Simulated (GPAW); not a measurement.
# Cost against accuracy in the optics of KF (Carobbiite)

Settings are changed, step by step, from a base run on KF (Carobbiite).

Calculated with GPAW 26.7.0; DFT, PBE, plane-wave PAW (GPAW data sets), scalar-relativistic, RPA, optical limit.

This is a report of a sequence of runs, with most program output left out.

### 1. The structure

The structure is cubic, space group Fm-3m (No. 225). Conventional cell: a = 5.344 Å, b = 5.344 Å, c = 5.344 Å, α = 90.00°, β = 90.00°, γ = 90.00°. Nearest to K lie 6 F at 2.67 Å. Nearest to F lie 6 K at 2.67 Å. Farther neighbours and most contacts between anions are not listed.

As a file:

```
K F
1.0
     0.00000    2.67185    2.67185
     2.67185    0.00000    2.67185
     2.67185    2.67185    0.00000
K F
1 1
Direct
  0.00000 0.00000 0.00000
  0.50000 0.50000 0.50000
```

### 2. Ground state

First the ground state: is it a metal or has it a gap?

This step: DFT, PBE, plane-wave PAW (GPAW data sets), scalar-relativistic, ground state (GPAW 26.7.0).

Input file gs.py:

```python
from ase import Atoms
from ase.dft.bandgap import bandgap
from gpaw import GPAW, PW, FermiDirac

atoms = Atoms(['K', 'F'],
              cell=[[0.000000000000, 2.671850000000, 2.671850000000],
                    [2.671850000000, 0.000000000000, 2.671850000000],
                    [2.671850000000, 2.671850000000, 0.000000000000]],
              scaled_positions=[[0.000000000000, 0.000000000000, 0.000000000000],
                                [0.500000000000, 0.500000000000, 0.500000000000]],
              pbc=[True, True, True])
atoms.calc = GPAW(mode=PW(500), xc='PBE', kpts={'size': (7, 7, 7), 'gamma': True},
                  occupations=FermiDirac(0.05), maxiter=150, txt='gs.txt')
print('energy (eV)', atoms.get_potential_energy())
print('Fermi level (eV)', atoms.calc.get_fermi_level())
print('valence electrons', atoms.calc.get_number_of_electrons())
print('gap (eV)', bandgap(atoms.calc, output=None)[0])
print('direct gap (eV)', bandgap(atoms.calc, direct=True, output=None)[0])
atoms.calc.write('gs.gpw')
```

Run with:

```
> OMP_NUM_THREADS=1 python gs.py
```

Run time: 3.5 s. Hardware: 1 thread of Arm Neoverse V2, shared host; peak memory 0.13 GiB.

This step gave:

```
energy                 : -8.313 eV
Fermi energy           : 1.446 eV
gap on the k-mesh      : 6.176 eV
direct gap on the mesh : 6.176 eV
electrons              : 16
```

There is a gap, 6.18 eV on this mesh (points off the mesh can give less), so no carriers' term is needed.

### 3. Bands for the response

At the fixed density, many empty bands are solved on the mesh of the response, since the spectrum sums over them.

This step: DFT, PBE, plane-wave PAW (GPAW data sets), scalar-relativistic, bands at fixed density (GPAW 26.7.0).

Input file nscf.py:

```python
from ase.dft.bandgap import bandgap
from gpaw import GPAW, FermiDirac

calc = GPAW('gs.gpw').fixed_density(kpts={'size': (11, 11, 11), 'gamma': True}, nbands=44, convergence={'bands': 38},
                                    occupations=FermiDirac(0.001), txt='nscf.txt')
print('gap (eV)', bandgap(calc, output=None)[0])
print('direct gap (eV)', bandgap(calc, direct=True, output=None)[0])
print('top band over the Fermi level (eV)', min(calc.get_eigenvalues(kpt=k)[37] for k in range(len(calc.get_ibz_k_points()))) - calc.get_fermi_level())
calc.write('full.gpw', mode='all')
```

Run with:

```
> OMP_NUM_THREADS=1 python nscf.py
```

Elapsed: 43 s, on 1 thread; peak memory 0.18 GiB.

### 4. Dielectric function, RPA

Transitions between filled and empty bands, summed over the zone, give the optical response, so mesh, band count and broadening shape it.

The induced potential is part of this response.

This step: DFT, PBE, plane-wave PAW (GPAW data sets), scalar-relativistic, RPA, optical limit (GPAW 26.7.0).

Input file df.py:

```python
from gpaw.response.df import DielectricFunction

df = DielectricFunction('full.gpw', frequencies={'type': 'nonlinear', 'domega0': 0.03, 'omega2': 8},
                        ecut=50,
                        eta=0.15,
                        nbands=38,
                        txt='df.txt')
for direction in ['x']:
    df.get_dielectric_function(xc='RPA', direction=direction, filename=f'df_{direction}.csv')
```

Run with:

```
> OMP_NUM_THREADS=1 python df.py
```

Wall time 5.8 s (1 thread); peak memory 0.21 GiB.

This step gave:

- electronic dielectric constant ε∞, mean over x, y and z (by symmetry where fewer were run): 1.911
- main peak of Im epsilon, first axis: 10.45 eV

The Im ε, E ∥ x has structure finer than the step of the table below, so its rows give means over 0.5 eV, whole bins alone (the curve runs from 0 to 14.0 eV). Peaks (eV: height): 10.45: 1.59, 11.79: 1.26, 13.43: 1.11.

Values under the direct gap are tails of Lorentzian lines. Table of Im ε, E ∥ x by photon energy; means over each step:

```tsv
photon energy (eV)	Im ε, E ∥ x
0.5	8.4e-4
1.0	0.00171
1.5	0.00264
2.0	0.00367
2.5	0.00485
3.0	0.00625
3.5	0.00800
4.0	0.0103
4.5	0.0136
5.0	0.0189
5.5	0.0296
6.0	0.0748
6.5	0.252
7.0	0.409
7.5	0.466
8.0	0.551
8.5	0.775
9.0	0.970
9.5	1.16
10.0	1.38
10.5	1.38
11.0	0.738
11.5	1.05
12.0	1.07
12.5	0.808
13.0	0.888
13.5	0.992
```

### 5. Scissors of 0.4 eV

The gap is opened by hand; the transitions move up and the static response falls.

Changes to df.py since step 4:

```diff
@@ -6,2 +6,3 @@
                         nbands=38,
+                        eshift=0.4,
                         txt='df.txt')
```

Run with:

```
> OMP_NUM_THREADS=1 python df.py
```

Wall time 5.7 s (1 thread); peak memory 0.21 GiB.

This step gave:

- electronic dielectric constant ε∞, mean over x, y and z (by symmetry where fewer were run): 1.887
- main peak of Im epsilon, first axis: 10.85 eV

The Im ε has structure finer than the step of the table below, so its rows give means over 0.5 eV, whole bins alone (the curve runs from 0 to 14.0 eV). Peaks (eV: height): base run 10.45: 1.59, 11.79: 1.26, 13.43: 1.11; scissors of 0.4 eV 10.88: 1.58, 12.18: 1.26, 13.86: 1.11.

The runs together. The Im ε by photon energy; means over each step:

```tsv
photon energy (eV)	base run	scissors of 0.4 eV
0.5	8.4e-4	7.5e-4
1.0	0.00171	0.00152
1.5	0.00264	0.00234
2.0	0.00367	0.00323
2.5	0.00485	0.00424
3.0	0.00625	0.00542
3.5	0.00800	0.00686
4.0	0.0103	0.00867
4.5	0.0136	0.0111
5.0	0.0189	0.0147
5.5	0.0296	0.0206
6.0	0.0748	0.0337
6.5	0.252	0.101
7.0	0.409	0.282
7.5	0.466	0.423
8.0	0.551	0.497
8.5	0.775	0.572
9.0	0.970	0.818
9.5	1.16	1.01
10.0	1.38	1.20
10.5	1.38	1.42
11.0	0.738	1.27
11.5	1.05	0.726
12.0	1.07	1.13
12.5	0.808	0.979
13.0	0.888	0.827
13.5	0.992	0.916
```

ε∞ goes from 1.91 to 1.89 and the main peak goes from 10.4 to 10.8 eV, at about the same cost with the bands' step included (this step alone took 5.7 s, against 5.8 s).

### 6. Scissors of 0.8 eV

A scissors shift moves all empty bands up rigidly, as a cheap stand-in for the quasiparticle correction.

Changes to df.py since step 5:

```diff
@@ -6,3 +6,3 @@
                         nbands=38,
-                        eshift=0.4,
+                        eshift=0.8,
                         txt='df.txt')
```

Run with:

```
> OMP_NUM_THREADS=1 python df.py
```

Run time: 5.7 s. Hardware: 1 thread; peak memory 0.21 GiB.

Read-outs, printed or worked out from the files:

- electronic dielectric constant ε∞, mean over x, y and z (by symmetry where fewer were run): 1.865
- main peak of Im epsilon, first axis: 11.25 eV

The Im ε has structure finer than the step of the table below, so its rows give means over 0.5 eV, whole bins alone (the curve runs from 0 to 14.0 eV). Peaks (eV: height): base run 10.45: 1.59, 11.79: 1.26, 13.43: 1.11; scissors of 0.8 eV 11.25: 1.59, 12.59: 1.26.

The runs together. The Im ε by photon energy; means over each step:

```tsv
photon energy (eV)	base run	scissors of 0.8 eV
0.5	8.4e-4	6.7e-4
1.0	0.00171	0.00136
1.5	0.00264	0.00208
2.0	0.00367	0.00287
2.5	0.00485	0.00375
3.0	0.00625	0.00476
3.5	0.00800	0.00595
4.0	0.0103	0.00742
4.5	0.0136	0.00932
5.0	0.0189	0.0119
5.5	0.0296	0.0158
6.0	0.0748	0.0225
6.5	0.252	0.0391
7.0	0.409	0.140
7.5	0.466	0.313
8.0	0.551	0.424
8.5	0.775	0.536
9.0	0.970	0.607
9.5	1.16	0.854
10.0	1.38	1.05
10.5	1.38	1.24
11.0	0.738	1.46
11.5	1.05	1.11
12.0	1.07	0.766
12.5	0.808	1.18
13.0	0.888	0.896
13.5	0.992	0.851
```

ε∞ goes from 1.91 to 1.86 and the main peak goes from 10.4 to 11.2 eV, at about the same cost with the bands' step included (this step alone took 5.7 s, against 5.8 s).

### 7. Scissors of 1.2 eV

Changes to df.py since step 6:

```diff
@@ -6,3 +6,3 @@
                         nbands=38,
-                        eshift=0.8,
+                        eshift=1.2,
                         txt='df.txt')
```

Run with:

```
> OMP_NUM_THREADS=1 python df.py
```

Run time: 5.8 s. Hardware: 1 thread; peak memory 0.21 GiB.

Read-outs, printed or worked out from the files:

- electronic dielectric constant ε∞, mean over x, y and z (by symmetry where fewer were run): 1.844
- main peak of Im epsilon, first axis: 11.65 eV

The Im ε has structure finer than the step of the table below, so its rows give means over 0.5 eV, whole bins alone (the curve runs from 0 to 14.0 eV). Peaks (eV: height): base run 10.45: 1.59, 11.79: 1.26, 13.43: 1.11; scissors of 1.2 eV 11.63: 1.59, 13.00: 1.26.

The runs together. Im ε against photon energy; means over each step:

```tsv
photon energy (eV)	base run	scissors of 1.2 eV
0.5	8.4e-4	6.0e-4
1.0	0.00171	0.00122
1.5	0.00264	0.00187
2.0	0.00367	0.00257
2.5	0.00485	0.00334
3.0	0.00625	0.00421
3.5	0.00800	0.00522
4.0	0.0103	0.00644
4.5	0.0136	0.00797
5.0	0.0189	0.00996
5.5	0.0296	0.0127
6.0	0.0748	0.0170
6.5	0.252	0.0246
7.0	0.409	0.0468
7.5	0.466	0.184
8.0	0.551	0.347
8.5	0.775	0.428
9.0	0.970	0.550
9.5	1.16	0.664
10.0	1.38	0.891
10.5	1.38	1.09
11.0	0.738	1.29
11.5	1.05	1.48
12.0	1.07	0.948
12.5	0.808	0.846
13.0	0.888	1.19
13.5	0.992	0.839
```

ε∞ goes from 1.91 to 1.84 and the main peak goes from 10.4 to 11.6 eV, at about the same cost with the bands' step included (this step alone took 5.8 s, against 5.8 s).

### 8. Scissors of 1.6 eV

Changes to df.py since step 7:

```diff
@@ -6,3 +6,3 @@
                         nbands=38,
-                        eshift=1.2,
+                        eshift=1.6,
                         txt='df.txt')
```

Run with:

```
> OMP_NUM_THREADS=1 python df.py
```

Run time: 5.8 s. Hardware: 1 thread; peak memory 0.21 GiB.

Numbers from this step:

| Quantity | Value |
| --- | --- |
| electronic dielectric constant ε∞, mean over x, y and z (by symmetry where fewer were run) | 1.824 |
| main peak of Im epsilon, first axis | 12.05 eV |

The Im ε has structure finer than the step of the table below, so its rows give means over 0.5 eV, whole bins alone (the curve runs from 0 to 14.0 eV). Peaks (eV: height): base run 10.45: 1.59, 11.79: 1.26, 13.43: 1.11; scissors of 1.6 eV 12.02: 1.59, 13.43: 1.26.

The runs together. Table of Im ε by photon energy; means over each step:

```tsv
photon energy (eV)	base run	scissors of 1.6 eV
0.5	8.4e-4	5.5e-4
1.0	0.00171	0.00110
1.5	0.00264	0.00169
2.0	0.00367	0.00231
2.5	0.00485	0.00299
3.0	0.00625	0.00375
3.5	0.00800	0.00463
4.0	0.0103	0.00566
4.5	0.0136	0.00691
5.0	0.0189	0.00850
5.5	0.0296	0.0106
6.0	0.0748	0.0136
6.5	0.252	0.0183
7.0	0.409	0.0272
7.5	0.466	0.0585
8.0	0.551	0.221
8.5	0.775	0.382
9.0	0.970	0.446
9.5	1.16	0.545
10.0	1.38	0.727
10.5	1.38	0.929
11.0	0.738	1.13
11.5	1.05	1.34
12.0	1.07	1.45
12.5	0.808	0.815
13.0	0.888	0.946
13.5	0.992	1.14
```

ε∞ goes from 1.91 to 1.82 and the main peak goes from 10.4 to 12.0 eV, at about the same cost with the bands' step included (this step alone took 5.8 s, against 5.8 s).

### 9. Scissors of 2 eV

Changes to df.py since step 8:

```diff
@@ -6,3 +6,3 @@
                         nbands=38,
-                        eshift=1.6,
+                        eshift=2.0,
                         txt='df.txt')
```

Run with:

```
> OMP_NUM_THREADS=1 python df.py
```

Elapsed: 5.8 s, on 1 thread; peak memory 0.21 GiB.

Numbers from this step:

```
electronic dielectric constant ε∞, mean over x, y and z (by symmetry where fewer were run) : 1.806
main peak of Im epsilon, first axis                                                        : 12.45 eV
```

The Im ε has structure finer than the step of the table below, so its rows give means over 0.5 eV, whole bins alone (the curve runs from 0 to 14.0 eV). Peaks (eV: height): base run 10.45: 1.59, 11.79: 1.26, 13.43: 1.11; scissors of 2 eV 12.42: 1.59, 13.77: 1.26.

The runs together. Im ε against photon energy; means over each step:

```tsv
photon energy (eV)	base run	scissors of 2 eV
0.5	8.4e-4	5.0e-4
1.0	0.00171	0.00100
1.5	0.00264	0.00153
2.0	0.00367	0.00209
2.5	0.00485	0.00269
3.0	0.00625	0.00337
3.5	0.00800	0.00413
4.0	0.0103	0.00501
4.5	0.0136	0.00607
5.0	0.0189	0.00737
5.5	0.0296	0.00903
6.0	0.0748	0.0113
6.5	0.252	0.0145
7.0	0.409	0.0197
7.5	0.466	0.0304
8.0	0.551	0.0759
8.5	0.775	0.252
9.0	0.970	0.410
9.5	1.16	0.468
10.0	1.38	0.552
10.5	1.38	0.777
11.0	0.738	0.971
11.5	1.05	1.17
12.0	1.07	1.38
12.5	0.808	1.39
13.0	0.888	0.742
13.5	0.992	1.05
```

ε∞ goes from 1.91 to 1.81 and the main peak goes from 10.4 to 12.4 eV, at about the same cost with the bands' step included (this step alone took 5.8 s, against 5.8 s).

### 10. Runs side by side

Times include the step that made the bands; memory is that of the last step alone.

Times are for 1 thread of Arm Neoverse V2, shared host. The series side by side:

```tsv
no.	run	main peak of Im epsilon, first axis (eV)	electronic dielectric constant ε∞, mean over x, y and z (by symmetry where fewer were run)	time	memory (GiB)
1	dielectric function, RPA	10.45	1.911	49 s	0.21
2	scissors of 0.4 eV	10.85	1.887	49 s	0.21
3	scissors of 0.8 eV	11.25	1.865	49 s	0.21
4	scissors of 1.2 eV	11.65	1.844	49 s	0.21
5	scissors of 1.6 eV	12.05	1.824	49 s	0.21
6	scissors of 2 eV	12.45	1.806	49 s	0.21
```

### 11. Results

- electronic dielectric constant ε∞, mean over x, y and z (by symmetry where fewer were run) (RPA): 1.91
- main peak of Im epsilon, first axis: 10.4 eV

In words: ε∞ moves most in “scissors of 2 eV” (-6 %), “scissors of 1.6 eV” (-5 %) and “scissors of 1.2 eV” (-4 %). On the mesh the gap is 6.18 eV and the least direct gap 6.18 eV. Excitons and phonon-assisted transitions are missing; PBE gaps are as a rule too small, which pulls the onset down and ε∞ up. The sum runs over mesh points, so small or evenly spaced maxima can still be ripples of the mesh. In this version of GPAW the matrix elements of the optical limit are incomplete, which can lower ε − 1 by up to a tenth where first-row anions or d states rule, and shift it by more in d metals.

[Machine, clock and banner lines and Python warnings are left out of the logs.]

[Logs are printed without paths, hosts, clocks, repeated set-up lines and the standing remarks that a program may print on its own settings, such as how far it seeks lower states.]

[Hosts, paths, dates, database ids (printed as entryN), source tags and the programs' standing remarks are cut or masked in the printed files.]
